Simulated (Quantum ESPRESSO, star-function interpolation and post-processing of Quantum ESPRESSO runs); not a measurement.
# Conductivity per relaxation time and electron mobility of n-type wurtzite ZnO from its band masses

Whoever designs a conducting ZnO layer, or reads a Hall measurement on a ZnO crystal, needs to separate what the band structure gives from what scattering takes away. The band's share is the conductivity divided by the relaxation time. How large is it along the c axis and across it, which average of the masses fixes it, and what mobility follows once a relaxation time is chosen? The first attempt below contains an error, which a check on the resistivity exposes and which is then put right.

## From the Boltzmann equation to a mass

The linearised Boltzmann equation, with one relaxation time τ for all electrons, gives

σ_ab = e²τ Σ v_a v_b (−∂f/∂E)

The sum runs over the states per unit volume, spin included, and f is the Fermi function. Since v_a = (1/ħ) ∂E/∂k_a, the factor v_a (−∂f/∂E) equals −(1/ħ) ∂f/∂k_a. An integration by parts, whose boundary terms cancel because the bands are periodic, leads to

σ_ab = e²τ Σ f (1/ħ²) ∂²E/∂k_a∂k_b

Each electron thus contributes its inverse mass tensor. The next approximation is a parabolic valley, where this tensor is the same for every electron and leaves the sum:

σ_ab = n_valley e²τ (1/m)_ab

The result holds at any degeneracy. Equivalent valleys would share the electrons equally and their tensors would be averaged. The trace is the same for each of them, so the mean conductivity is governed by

1/m_c = (1/3)(1/m₁ + 1/m₂ + 1/m₃)

This harmonic mean is the conductivity mass. The density of states contains the geometric mean instead.

## Data

The masses are computed band-edge values; temperature, density and relaxation time are chosen. Starting structures of one or more of the runs came from the Crystallography Open Database.

| quantity | symbol | value | unit | origin |
| --- | --- | --- | --- | --- |
| temperature | T | 300 | K | chosen condition |
| electron density | n | 1.00×10¹⁸ | cm⁻³ | chosen condition |
| relaxation time | τ | 50 | fs | chosen condition |
| band mass of the conduction valley at the Γ point (isotropic) | m^* | 0.143 | m₀ | computed [1] |
| number of equivalent valleys | g | 1 | – | computed [1] |
| mass along the Cartesian x axis (in the basal plane for uniaxial crystals) | m_x | 0.143 | m₀ | computed [1] |
| mass along the Cartesian z axis (the c axis) | m_z | 0.144 | m₀ | computed [1] |
| non-parabolicity α of E(1 + αE) = ħ²k²/2m, from the computed band at two small steps from the extremum, mean over the light directions, conduction valley (context) | α | 1.0 | 1/eV | computed [1] |
| fundamental gap, direct, from the Γ point to the Γ point (context) | E_g | 0.793 | eV | computed [1] |
| measured gap of the crystal, as context (literature experimental gap) | E_g^exp | 3.37 | eV | measured [2] |

[1] Computed: Quantum ESPRESSO 7.5, DFT LDA, scalar-relativistic, plane waves, PseudoDojo norm-conserving pseudopotentials.

[2] Measured: "Electronic structure of alkaline earth and post-transition metal oxides" (2009, arXiv:0908.1581); Literature value based on experiment; another listed experimental value is 3.3 eV.

Constants: m_0 = 9.1094×10⁻³¹ kg; e = 1.6022×10⁻¹⁹ C.

## First attempt

There is one valley, at Γ, and it is very nearly spherical. With the isotropic mass in all three directions,

m_c = 3/(3/0.143) = 0.143 m₀

m_d = (0.143³)^(1/3) = 0.143 m₀

The two averages coincide, so ZnO does not put the choice between them to the test.

The mobility is the mean conductivity divided by ne. With the factor 10⁴ from m² to cm²,

μ = eτ/m_c = (1.6022×10⁻¹⁹ × 50×10⁻¹⁵)/(0.143 × 9.1094×10⁻³¹) × 10⁴

μ = (8.011×10⁻³³)/(1.303×10⁻³¹) × 10⁴ = 615 cm²/(V s)

For the conductivity, the free-electron factor comes first:

ne²/m₀ = 1.000×10¹⁸ × (1.6022×10⁻¹⁹)²/(9.1094×10⁻³¹) = 2.818×10¹⁰ 1/(Ω m s)

Division by the conductivity mass in units of m₀ gives

σ̄/τ = 2.818×10¹⁰/0.143 ≈ 2.0×10¹¹ 1/(Ω m s)

The resistivity, with 1 Ω m = 100 Ω cm, is then

ρ ≈ 100/(2.0×10¹¹ × 50×10⁻¹⁵) ≈ 1.0×10⁴ Ω cm

## The resistivity raises the alarm

That would be a poor conductor indeed, although it has 10¹⁸ mobile electrons in each cubic centimetre. The relation ρ = 1/(neμ) can be tried wholly in centimetres: ne is about 0.16 C/cm³, and with a mobility of about 600 cm²/(V s) the resistivity should be roughly 0.01 Ω cm. The first result is a million times larger.

The mobility does not contain the density, whereas the faulty resistivity does. In the free-electron factor the density was entered per cubic centimetre, while charge and mass were in SI units. One cubic metre holds 10⁶ cubic centimetres, so the density needs that factor.

## Corrected values

ne²/m₀ = 1.000×10¹⁸ × 10⁶ × (1.6022×10⁻¹⁹)²/(9.1094×10⁻³¹) = 2.818×10¹⁶ 1/(Ω m s)

The mean, the component across the c axis and the component along it are

σ̄/τ = 2.818×10¹⁶/0.143 = 1.97×10¹⁷ 1/(Ω m s)

σ_xx/τ = 2.818×10¹⁶/0.143 = 1.97×10¹⁷ 1/(Ω m s)

σ_zz/τ = 2.818×10¹⁶/0.144 = 1.96×10¹⁷ 1/(Ω m s)

Their ratio follows from the masses alone:

σ_xx/σ_zz = m_z/m_x = 0.144/0.143 = 1.01

The resistivity becomes

ρ = 100/(1.97×10¹⁷ × 50×10⁻¹⁵) = 0.0102 Ω cm

This agrees with the check in centimetres. The mobility stands as first found.

## Against the full bands

The reference is a calculation, not a measurement: Boltzmann transport over the full, rigid LDA bands, again with a constant relaxation time.

| quantity | model | reference value | unit | model less reference |
| --- | --- | --- | --- | --- |
| mean of the diagonal of σ/τ | 1.97×10¹⁷ | 1.71×10¹⁷ (a) | 1/(Ω m s) | +2.60×10¹⁶ (+15.2 %) |
| σ_xx/τ | 1.97×10¹⁷ | 1.70×10¹⁷ (a) | 1/(Ω m s) | +2.70×10¹⁶ (+15.9 %) |
| σ_zz/τ | 1.96×10¹⁷ | 1.73×10¹⁷ (a) | 1/(Ω m s) | +2.30×10¹⁶ (+13.3 %) |
| anisotropy σ_xx/σ_zz | 1.01 | 0.980 (a) | – | +0.030 (+3.1 %) |

(a) Full calculation: star-function interpolation and post-processing of Quantum ESPRESSO runs, DFT LDA, scalar-relativistic, plane waves, PseudoDojo norm-conserving pseudopotentials.

The parabolic valley conducts too well, by 15.2 % in the mean. The main suspect is non-parabolicity, and its size can be estimated. With ε = ħ²k²/2m∗, the relation E(1 + αE) = ε gives E ≈ ε − αε² at low energy. One third of the trace of the second derivatives is then

(1/m∗)(1 − (10/3) αε)

At 300 K the mean ε is roughly 0.04 eV: three halves of the thermal energy, raised a little because this density lies near the onset of degeneracy. With α = 1.0 1/eV the conductivity falls by roughly 13 %, and higher terms shift this by a few hundredths. The fall from the estimate to the reference is of the same size, so non-parabolicity can account for most or all of the miss.

The reference has a weakness of its own. Its bands were computed on an 18 × 18 × 10 mesh and interpolated. The mesh points nearest to Γ lie roughly a few tenths of an electronvolt up the band, well above most of the electrons. The curvature that the electrons feel therefore rests on the interpolation, and an error of a few per cent from this source is conceivable.

That matters for the anisotropy, where the reference gives 0.980 and so reverses the order of the two directions. The estimated excess over one is itself hardly larger than the rounding of the masses. Non-parabolicity that differs with direction, or the interpolation, could cause the reversal; this is conjecture. The safe conclusion is that the band conducts almost equally along and across the axis.

## How far this holds for real ZnO

The comparison tests the parabolic band, not the LDA masses, which both sides share. The computed gap is 0.793 eV against a measured 3.37 eV, and a gap that is too small makes the electron at Γ too light. For an oxide with so large a gap error, a mass too low by roughly a third to a half is plausible. Since μ varies as 1/m_c, the mobility at fixed τ would then be too high by a factor of roughly 1.5 to 2. The non-parabolicity, which comes largely from coupling across the gap, should be weaker in the real crystal too.

ZnO is also polar: an electron drags a lattice distortion with it, which adds to its mass and is absent from these static bands. Real scattering depends on energy and may depend on direction, so a measured anisotropy of the mobility need not follow that of the masses.

## Use in a layer or a Hall measurement

For a uniform layer, ρ divided by the thickness gives the resistance per square. Since ρ is only as good as the chosen relaxation time, the estimate suits no more than a first choice of thickness; a specification needs a measured resistivity. The density to enter is that of the free electrons, not of the dopants, because incomplete ionisation is left out. At the much higher densities of transparent electrodes the electrons fill the band further up, and the band-edge mass no longer suffices.

In an experiment the formula is better run backwards: τ = μm_c/e. Here μ is the drift mobility, the one that sets the conductivity. A Hall measurement gives the Hall mobility instead, which for a spherical parabolic valley is the drift mobility times the Hall factor ⟨τ²⟩/⟨τ⟩², with the averages weighted as in the conductivity. This factor is one if all electrons share the same τ, as assumed here. It exceeds one when τ depends on energy, and the excess need not be small; a Hall mobility put straight into the formula then gives too long a τ.

Any relative error in the mass also passes unchanged into τ. Both errors are tolerable when samples of similar density are compared at the same temperature and the same kind of scattering dominates in each, since mass and Hall factor are then nearly the same every time. They are not tolerable when an absolute scattering rate is to be tested against theory. That test needs a mass measured at a similar density in place of the LDA one, and a Hall factor worked out from the scattering model under test.

Wall times in the study that this comes from, which may hold more runs than are used here (Quantum ESPRESSO's pw.x, LDA, ZnO, 4 atoms, cutoff 84 Ry), all on 8 MPI ranks of Arm Neoverse N1, shared host:

| run | k-mesh | dense mesh | wall time |
| --- | --- | --- | --- |
| SCF | 9×9×6 | – | 26 s |
| states at fixed density | 18×18×10 | 18×18×10 | 53 s |
| bands at fixed density | – | – | 31 s |

Each time is that of one step. Some steps read the files of earlier runs, which need not all be listed here.
